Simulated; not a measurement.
# ZrVF6: parallel and opposed starts

Wanted: the moments of ZrVF6 and the energy of each order that was tried.

Main program and level: unnamed code; LDA with U = 2.56 eV on V d; plane-wave spin-polarised DFT, collinear, default PAW files, self-consistent single point.

## (1) Starting point

Symmetry: Fm-3m, No. 225, cubic system. Conventional cell: a = 8.121 Å, b = 8.121 Å, c = 8.121 Å, α = 90.00°, β = 90.00°, γ = 90.00°. Nearest to Zr lie 6 F at 2.00 Å. Nearest to V lie 6 F at 2.06 Å. Nearest to F lie 1 Zr at 2.00 Å and 1 V at 2.06 Å. Farther neighbours and most contacts between anions are not listed.

Structure file:

```cif
data_structure
_symmetry_space_group_name_H-M 'P 1'
_symmetry_Int_Tables_number 1
_cell_length_a 5.7424
_cell_length_b 5.7424
_cell_length_c 5.7424
_cell_angle_alpha 60.000
_cell_angle_beta 60.000
_cell_angle_gamma 60.000
_cell_volume 133.90
loop_
_atom_site_label
_atom_site_type_symbol
_atom_site_fract_x
_atom_site_fract_y
_atom_site_fract_z
_atom_site_occupancy
Zr1 Zr 0.00000 0.00000 0.00000 1
V2 V 0.50000 0.50000 0.50000 1
F3 F 0.24575 0.75425 0.24575 1
F4 F 0.24575 0.75425 0.75425 1
F5 F 0.75425 0.24575 0.75425 1
F6 F 0.75425 0.24575 0.24575 1
F7 F 0.24575 0.24575 0.75425 1
F8 F 0.75425 0.75425 0.24575 1
```

## (2) Run 1 (ferro +)

The first start has every moment pointing the same way.

input.yaml reads:

```yaml
crystal:
  lattice:
    - [0.0, 4.0605, 4.0605]
    - [4.0605, 0.0, 4.0605]
    - [4.0605, 4.0605, 0.0]
  atoms:
    - { symbol: Zr, position: [0.0, 0.0, 0.0] }
    - { symbol: V, position: [0.5, 0.5, 0.5], spin: 2.0 }
    - { symbol: F, position: [0.24575, 0.75425, 0.24575] }
    - { symbol: F, position: [0.24575, 0.75425, 0.75425] }
    - { symbol: F, position: [0.75425, 0.24575, 0.75425] }
    - { symbol: F, position: [0.75425, 0.24575, 0.24575] }
    - { symbol: F, position: [0.24575, 0.24575, 0.75425] }
    - { symbol: F, position: [0.75425, 0.75425, 0.24575] }
magnetization:
  spin_polarized: true
kpoints:
  mp_grid: { grid: [6, 6, 6] }
hamiltonian:
  xc: lda
  hubbard:
    sites: [{ species: V, l: d, u_eff: 2.56 }]
    projectors: ortho-atomic
scf:
  occupations: { method: fermi_dirac, width: 0.05 }
checkpoint:
  write: ground.run
  compress: false
  write_wavefunctions: false
  write_every: 100000
output:
  write_density: true
  write_potential: true
  elf: true
  volumetric_format: npy
```

Command:

```sh
dft run input.yaml --threads 4 --pin off --max-ram 8192MiB --backend cpu --events-out ev --progress --plain --runs-dir out
```

Numbers of over 12 decimals in the logs are rounded to 6 here.

Output:

```text
Engine: dft, aarch64-unknown-linux-gnu
Pseudopotentials: kind: paw
Pseudopotential: Zr, paw, valence charge 12, recommended cutoff 420 eV (normal), Zr.paw
Pseudopotential: V, paw, valence charge 13, recommended cutoff 420 eV (normal), V.paw
Pseudopotential: F, paw, valence charge 7, recommended cutoff 420 eV (normal), F.paw
Functional definition: SPW92
  exchange = slater_x
  correlation = pw_c
Crystal: 8 atoms, lattice volume = 133.896 Å³
Basis set: ecut = 420 eV, 2685 PW (Γ)
Bands: 43, of which v1, the nominal top of the filled ones, is band 34 counted from 1 (33 counted from 0)
Symmetry: 48 space group operations
Space group: Fm-3m (ITA 225), of the structure as read, at distance tolerance 5.1e-5 Å
Magnetic group: BNS 225.116 (UNI 1618), of the structure as read, at distance tolerance 5.1e-5 Å
k-points: 16 of 216
Non-local potential: Zr, projectors of the file, l = 0: 3, l = 1: 2, l = 2: 2, l = 3: 2
Non-local potential: V, projectors of the file, l = 0: 3, l = 1: 2, l = 2: 3, l = 3: 1
Non-local potential: F, projectors of the file, l = 0: 2, l = 1: 2, l = 2: 1
PAW form: soft (Blöchl's): semilocal exchange-correlation on the pseudo side does not see the compensation charge
PAW frozen core: Zr, regenerated for the run's functional, and the local potential with it (the file was generated under x = pbe(κ = 0.804, μ = 0.219515), c = pbe(β = 0.066725))
PAW frozen core: V, regenerated for the run's functional, and the local potential with it (the file was generated under x = pbe(κ = 0.804, μ = 0.219515), c = pbe(β = 0.066725))
PAW frozen core: F, regenerated for the run's functional, and the local potential with it (the file was generated under x = pbe(κ = 0.804, μ = 0.219515), c = pbe(β = 0.066725))
PAW one-centre angular grid: Zr, 590 points (default); XC on 64 Gauss nodes
PAW one-centre angular grid: V, 590 points (default); XC on 64 Gauss nodes
PAW one-centre angular grid: F, 110 points (default); XC on 64 Gauss nodes
Initial density: superposition of atomic densities (chi_scale 0.1, normalization cell, long waves kept (reshape's long-wave potential 0.01 eV rms))
Starting moments: Σ|m| = 2 μB on 1 of 8 sites
Initial wavefunctions: pseudopotential atomic-orbital guess
Functional: x = slater, c = lda
SCF iter   1: F=—  HF=-11716.142795 eV  |F-HF|=—  |Δ(HF+E_count)|=         —  Δρ=1.20e-1 (↑1.20e-1 ↓7.45e-2)  dr2=5.33e1  dr2_m=1.22e0  M=3.001 μB ∫|m|=3.355 μB  β_m=1.00  ethr=3.10e-3  ⟨swp⟩=5.9  Hψ=4970  notcnv=0  defer=14
preconditioner: auto → Resta (q_TF=auto, 2.431 Å⁻¹)  ε∞=5.4  [insulator: Δε(μ)=0.330 eV  Ē_g=10.953 eV  σ=0.050 eV  W_gap=0.76  n_scr=26 (ndim 8)  ℏωp=22.9 eV  f_vac=0.214  D(μ)=1.39/eV (n_scr^D=8)  ε∞_Penn≈5.4]
spin=Collinear: Resta preconditioning applied to the charge; magnetization (m = ρ↑ − ρ↓) channel mixes plain (no charge-response kernel on spin).
SCF iter   2: F=—  HF=-11708.307227 eV  |F-HF|=—  |Δ(HF+E_count)|=    7.84e0  Δρ=2.77e-2 (↑2.77e-2 ↓1.69e-2)  dr2=2.63e0  dr2_m=1.40e-1  M=3.000 μB ∫|m|=3.133 μB  β_m=1.00  ethr=3.10e-3  ⟨swp⟩=3.5  Hψ=3252  notcnv=0  defer=70
SCF iter   3: F=—  HF=-11708.415575 eV  |F-HF|=—  |Δ(HF+E_count)|=   1.08e-1  Δρ=1.63e-2 (↑1.63e-2 ↓1.21e-2)  dr2=1.30e0  dr2_m=1.42e-2  M=3.000 μB ∫|m|=3.120 μB  β_m=1.00  ethr=3.10e-3  ⟨swp⟩=2.1  Hψ=1750  notcnv=0  defer=69
SCF iter   4: F=—  HF=-11708.265447 eV  |F-HF|=—  |Δ(HF+E_count)|=   1.50e-1  Δρ=6.88e-3 (↑6.88e-3 ↓4.31e-3)  dr2=1.18e-1  dr2_m=7.04e-3  M=3.000 μB ∫|m|=3.099 μB  β_m=0.30  ethr=1.95e-3  ⟨swp⟩=3.2  Hψ=3147  notcnv=0  defer=66
Mixer restart at iter 4: flushing history
spin-set hold released at iteration 4 (site moments contracting): the magnetisation degrees of freedom join the quasi-Newton model from the next iteration; the mixer history was flushed
SCF iter   5: F=—  HF=-11708.401751 eV  |F-HF|=—  |Δ(HF+E_count)|=   1.36e-1  Δρ=4.61e-3 (↑4.61e-3 ↓2.98e-3)  dr2=7.47e-2  dr2_m=2.82e-3  M=3.000 μB ∫|m|=3.094 μB  β_m=0.65  ethr=1.77e-4  ⟨swp⟩=2.7  Hψ=1767  notcnv=0  defer=51
SCF iter   6: F=—  HF=-11708.544156 eV  |F-HF|=—  |Δ(HF+E_count)|=   1.42e-1  Δρ=1.32e-3 (↑1.26e-3 ↓1.32e-3)  dr2=1.19e-2  dr2_m=3.04e-5  M=3.000 μB ∫|m|=3.080 μB  β_m=0.67  ethr=1.11e-4  ⟨swp⟩=3.5  Hψ=2578  notcnv=0  defer=51
SCF iter   7: F=—  HF=-11708.545644 eV  |F-HF|=—  |Δ(HF+E_count)|=   1.49e-3  Δρ=5.72e-4 (↑5.72e-4 ↓5.45e-4)  dr2=4.44e-3  dr2_m=8.01e-6  M=3.000 μB ∫|m|=3.079 μB  β_m=0.83  ethr=1.78e-5  ⟨swp⟩=2.5  Hψ=2219  notcnv=0  defer=52
SCF iter   8: F=—  HF=-11708.548448 eV  |F-HF|=—  |Δ(HF+E_count)|=   2.80e-3  Δρ=4.12e-4 (↑4.12e-4 ↓2.66e-4)  dr2=5.98e-4  dr2_m=1.86e-5  M=3.000 μB ∫|m|=3.078 μB  β_m=0.73  ethr=6.62e-6  ⟨swp⟩=2.0  Hψ=1972  notcnv=0  defer=52
SCF iter   9: F=—  HF=-11708.548775 eV  |F-HF|=—  |Δ(HF+E_count)|=   3.27e-4  Δρ=9.69e-5 (↑9.69e-5 ↓5.48e-5)  dr2=2.43e-5  dr2_m=2.99e-6  M=3.000 μB ∫|m|=3.078 μB  β_m=0.76  ethr=8.92e-7  ⟨swp⟩=2.0  Hψ=2497  notcnv=0  defer=52
SCF iter  10: F=—  HF=-11708.548855 eV  |F-HF|=—  |Δ(HF+E_count)|=   7.95e-5  Δρ=2.78e-5 (↑2.78e-5 ↓2.41e-5)  dr2=3.39e-6  dr2_m=1.79e-7  M=3.000 μB ∫|m|=3.078 μB  β_m=0.88  ethr=3.62e-8  ⟨swp⟩=2.0  Hψ=2244  notcnv=0  defer=52
SCF iter  11: F=—  HF=-11708.548874 eV  |F-HF|=—  |Δ(HF+E_count)|=   1.94e-5  Δρ=5.74e-6 (↑5.74e-6 ↓5.53e-6)  dr2=2.41e-7  dr2_m=7.85e-10  M=3.000 μB ∫|m|=3.078 μB  β_m=0.94  ethr=5.06e-9  ⟨swp⟩=2.0  Hψ=1719  notcnv=0  defer=52
iter 12 met the thresholds in force, and the SCF goes on: an eigenvalue changes by 0.71 meV, over its tolerance of 0.50 meV (output.eigenvalues, Limitations)
SCF iter  12: F=-11708.548876 eV  HF=-11708.548876 eV  |F-HF|=1.19e-8  |Δ(HF+E_count)|=   1.33e-6  Δρ=3.46e-6 (↑3.46e-6 ↓1.26e-6)  dr2=2.29e-8  dr2_m=2.11e-9  M=3.000 μB ∫|m|=3.078 μB  β_m=0.97  ethr=1.49e-10  ⟨swp⟩=9.9  Hψ=4205  notcnv=0
SCF iter  13: F=-11708.548876 eV  HF=-11708.548876 eV  |F-HF|=2.64e-10  |Δ(HF+E_count)|=   2.39e-8  Δρ=3.25e-7 (↑3.25e-7 ↓2.08e-7)  dr2=2.25e-10  dr2_m=1.91e-11  M=3.000 μB ∫|m|=3.078 μB  ethr=3.41e-11  ⟨swp⟩=1.8  Hψ=4066  notcnv=0
SCF 1 converged in 13 iterations: F = -11708.548876 eV  dr2 = 2.25e-10
  greatest PAW one-centre occupation: 0.999 electrons in one spin orbital (limit 2), on the V atom at site 1 (counted from 0), in its partial waves of l = 0
SCF converged after 13 iterations
an eigenvalue changed by more than its tolerance at an iteration that met the thresholds in force, so the SCF went on 1 time: the last check found none over its tolerance
Magnetization: 3.0000 μB (35.0000 up, 32.0000 down)
Absolute magnetization: 3.0805 μB (∫|ρ↑−ρ↓|, with the PAW one-centre terms)
Spin contamination: 0.0042 ħ² per cell (⟨S²⟩ above its minimum at these occupations)
Per-site moments (μB) at R_I (Å): [(0.025733, 0.823241), (2.208942, 0.851715), (0.00427862, 0.823241), (0.00427862, 0.823241), (0.00427862, 0.823241), (0.00427862, 0.823241), (0.00427862, 0.823241), (0.00427862, 0.823241)]
Free energy (F): -11708.548876 eV
Harris-Foulkes:  -11708.548876 eV  (|F-HF|=2.64e-10)
Internal energy: -11708.548876 eV  (E = F + TS)
E sigma→0 (E₀):  -11708.548876 eV
Fermi energy:    5.391499 eV
--- Per-component energies (eV) ---
  E_band       = -839.309655
  E_kinetic    = 1896.742996
  E_local      = -7363.885959  (includes V_loc(G=0)·N_el)
  E_nonlocal   = 499.731070
  E_hartree    = 2886.974811
  E_xc         = -752.987367
  E_vxc        = -955.044272  (∫ρ·V_xc dr)
  E_hubbard    = 0.675283  (on-site DFT+U / exact-exchange correction)
  E_vhub       = -3.102697  (the Hubbard potential's part of the band-sum identity)
  E_paw        = -5038.731475  (= ΣΔE_a)
  E_vpaw       = -687.712856  (= ΣTr[D̂ρ^β])
  E_aug_tail   = 0.012422  (compensation charges beyond the density's cutoff)
  E_ewald      = -3838.476718
  E_core_change = 1.396061  (= ΣΔE_core)
  E_smearing   = -0.000000  (= −TS)
  E_closure    = -0.000000  (closes the sum)
  Σ components = -11708.548876   (vs F -11708.548876, Δ=0.00e0)
--- Band table (eV; the first three rows and the last of 32) ---
  k-point 0 ↑: bands = [... 30 lower, -0.4712, -0.4712, 3.7336, 3.7336, 3.7336, 7.0134, 7.0501, 7.0501, ... 5 higher]
  k-point 1 ↑: bands = [... 30 lower, -0.5299, -0.5106, 3.8145, 3.8216, 3.8216, 6.9840, 7.0058, 7.0058, ... 5 higher]
  k-point 2 ↑: bands = [... 30 lower, -0.6859, -0.6134, 3.9783, 3.9973, 3.9973, 6.8461, 6.9113, 6.9113, ... 5 higher]
  k-point 15 ↓: bands = [... 30 lower, -0.8398, -0.5544, 6.7317, 6.9355, 6.9945, 8.8559, 8.8679, 8.9107, ... 5 higher]
Occupation matrices written to <dir>
```

Run time: 5.2 s. Hardware: 4 threads of Arm Neoverse V1, shared host; peak memory 0.61 GiB; 19 s of CPU time.

In the SCF lines HF is the Harris–Foulkes energy and dr2 the Hartree energy of the density residual, in eV; the loop may stop once dr2 is under the threshold and the program's other checks hold. Hψ counts applications of the Hamiltonian.

Site moment by atom:

| atom | site moment (μB) |
| --- | --- |
| Zr1 | 0.03 |
| V2 | 2.21 |
| F3 | 0.00 |
| F4 | 0.00 |
| F5 | 0.00 |
| F6 | 0.00 |
| F7 | 0.00 |
| F8 | 0.00 |

The run ends ferromagnetic, with moments up to 2.21 μB.

Spin density in the ac plane of the conventional cell at fractional y = 0.000, with atoms of Zr and V and F within 0.2 Å of it.

Values in e/Å³, 12 rows by 16 columns, each cell a mean:
```
0.0 0.0 0.0 0.0 0.0 0.0 0.1 1.0 1.2 0.3 0.0 0.0 0.0 0.0 0.0 0.0
0.0 0.0 0.0 0.0 0.0 0.0 0.0 0.0 0.0 0.0 0.0 0.0 0.0 0.0 0.0 0.0
0.0 0.0 0.0 0.0 0.0 0.0 0.0 0.0 0.0 0.0 0.0 0.0 0.0 0.0 0.0 0.0
0.0 0.0 0.0 0.0 0.0 0.0 0.0 0.0 0.0 0.0 0.0 0.0 0.0 0.0 0.0 0.0
0.1 0.1 0.0 0.0 0.0 0.0 0.0 0.0 0.0 0.0 0.0 0.0 0.0 0.0 0.1 0.1
1.9 0.3 0.0 0.0 0.0 0.0 0.0 0.0 0.0 0.0 0.0 0.0 0.0 0.0 0.1 1.4
1.2 0.3 0.0 0.0 0.0 0.0 0.0 0.0 0.0 0.0 0.0 0.0 0.0 0.0 0.1 1.0
0.0 0.0 0.0 0.0 0.0 0.0 0.0 0.0 0.0 0.0 0.0 0.0 0.0 0.0 0.0 0.0
0.0 0.0 0.0 0.0 0.0 0.0 0.0 0.0 0.0 0.0 0.0 0.0 0.0 0.0 0.0 0.0
0.0 0.0 0.0 0.0 0.0 0.0 0.0 0.0 0.0 0.0 0.0 0.0 0.0 0.0 0.0 0.0
0.0 0.0 0.0 0.0 0.0 0.0 0.1 0.1 0.1 0.1 0.0 0.0 0.0 0.0 0.0 0.0
0.0 0.0 0.0 0.0 0.0 0.0 0.1 1.4 1.9 0.3 0.0 0.0 0.0 0.0 0.0 0.0
```
Columns run along a (8.1 Å), rows up along c (8.1 Å), edges of the conventional cell, whose origin can differ from the input's. Atoms in or near the plane, at fractional coordinates: Zr at (0.00, 0.00), Zr at (0.50, 0.50), V at (0.50, 0.00), V at (0.00, 0.50), F at (0.75, 0.00), F at (0.25, 0.50), F at (0.25, 0.00), F at (0.75, 0.50), F at (0.00, 0.25), F at (0.50, 0.75), F at (0.50, 0.25), F at (0.00, 0.75).

Valence density in the ac plane of the conventional cell at fractional y = 0.000, with atoms of Zr and V and F within 0.2 Å of it. It is the smooth field of the valence electrons, not physical close to the nuclei.

Values in e/Å³, 12 rows by 16 columns, each cell a mean:
```
 3  2  1  4  5  1  1  5  7  1  0  3  5  1  1  3
 1  0  0  0  0  0  0  0  1  0  0  0  0  0  0  1
 8  1  0  0  0  0  0  5  7  1  0  0  0  0  1  5
 4  1  0  0  0  0  0  4  6  1  0  0  0  0  0  3
 1  0  0  0  0  0  0  1  1  0  0  0  0  0  0  1
10  2  1  5  8  2  1  4  4  2  1  6  7  1  1  7
 7  1  0  3  5  1  1  3  3  2  1  4  5  1  1  5
 1  0  0  0  0  0  0  1  1  0  0  0  0  0  0  0
 7  1  0  0  0  0  1  5  8  1  0  0  0  0  0  5
 6  1  0  0  0  0  0  3  4  1  0  0  0  0  0  4
 1  0  0  0  0  0  0  1  1  0  0  0  0  0  0  1
 4  2  1  6  7  1  1  7 10  2  1  5  8  2  1  4
```
Columns run along a (8.1 Å), rows up along c (8.1 Å), edges of the conventional cell, whose origin can differ from the input's. Atoms in or near the plane, at fractional coordinates: Zr at (0.00, 0.00), Zr at (0.50, 0.50), V at (0.50, 0.00), V at (0.00, 0.50), F at (0.75, 0.00), F at (0.25, 0.50), F at (0.25, 0.00), F at (0.75, 0.50), F at (0.00, 0.25), F at (0.50, 0.75), F at (0.50, 0.25), F at (0.00, 0.75).

ELF in the ac plane of the conventional cell at fractional y = 0.000, with atoms of Zr and V and F within 0.2 Å of it. It is the smooth field of the valence electrons, not physical close to the nuclei.

Ten even steps from '_' (0.00) to '@' (0.78), each cell a mean:
```
**@@**==@@%%@@@@--::%%@@@@++..##@@%%@@##--@@##
@@%%----%%@@@@##::::++++**==..++@@@@@@++::**@@
==--....==****--__..........__..++**++::__::--
##**==..__....____--**####==..__......__::++##
%%@@%%--________::##@@@@@@@@==..______..++@@@@
##@@%%==________==@@@@##%%@@**..______..**@@%%
@@@@##::________--%%@@%%@@@@++..______..++@@@@
##**--____....__..==**####++::__......__..++##
......__--****==....--==--::__::++**==..__....
++++::::##@@@@%%----%%@@@@**::++@@@@@@==..==++
@@%%::--@@@@%%@@==**@@**##@@--##@@%%@@##..**@@
@@%%::==@@%%##@@==##%%::**@@==##%%##@@##..++@@
%%##::--%%@@@@@@--++@@%%@@%%--**@@@@@@**..++%%
::::....++%%%%**..::++##**--..==%%@@##--..::::
==--..__..--==..__..--====--....--==::____::--
@@%%++..________..**@@@@@@%%==__________--##@@
%%@@%%--________==%%@@##%%@@**..______..**@@@@
##@@%%--________--%%@@%%@@@@**..______..**@@%%
@@@@**..________..++%%@@@@##--__________==%%@@
==--..__..----..__..--==--::____::==--....--==
**++::..**%%%%++....::::::::..--##%%%%==..--**
%%@@++--@@@@@@%%--::##%%%%++..**@@@@@@**--%%@@
--%%**==@@##%%@@==::%%@@@@++..##@@##%%##==@@**
```
Columns run along a (8.1 Å), rows up along c (8.1 Å), edges of the conventional cell, whose origin can differ from the input's. Atoms in or near the plane, at fractional coordinates: Zr at (0.00, 0.00), Zr at (0.50, 0.50), V at (0.50, 0.00), V at (0.00, 0.50), F at (0.75, 0.00), F at (0.25, 0.50), F at (0.25, 0.00), F at (0.75, 0.50), F at (0.00, 0.25), F at (0.50, 0.75), F at (0.50, 0.25), F at (0.00, 0.75).

[end of part 1 of 2]

[Logs and program files are shortened in this print: banners, set-up blocks, solver, clock and traceback lines can be left out without a mark of their own.]

[Logs are printed without paths, hosts, clocks, repeated set-up lines and the standing remarks that a program may print on its own settings, such as how far it seeks lower states.]

[Hosts, paths, dates, database ids (printed as entryN), source tags and the programs' standing remarks are cut or masked in the printed files.]

[Where a cell is said to come from a database of computed structures, the database is the Materials Project.]
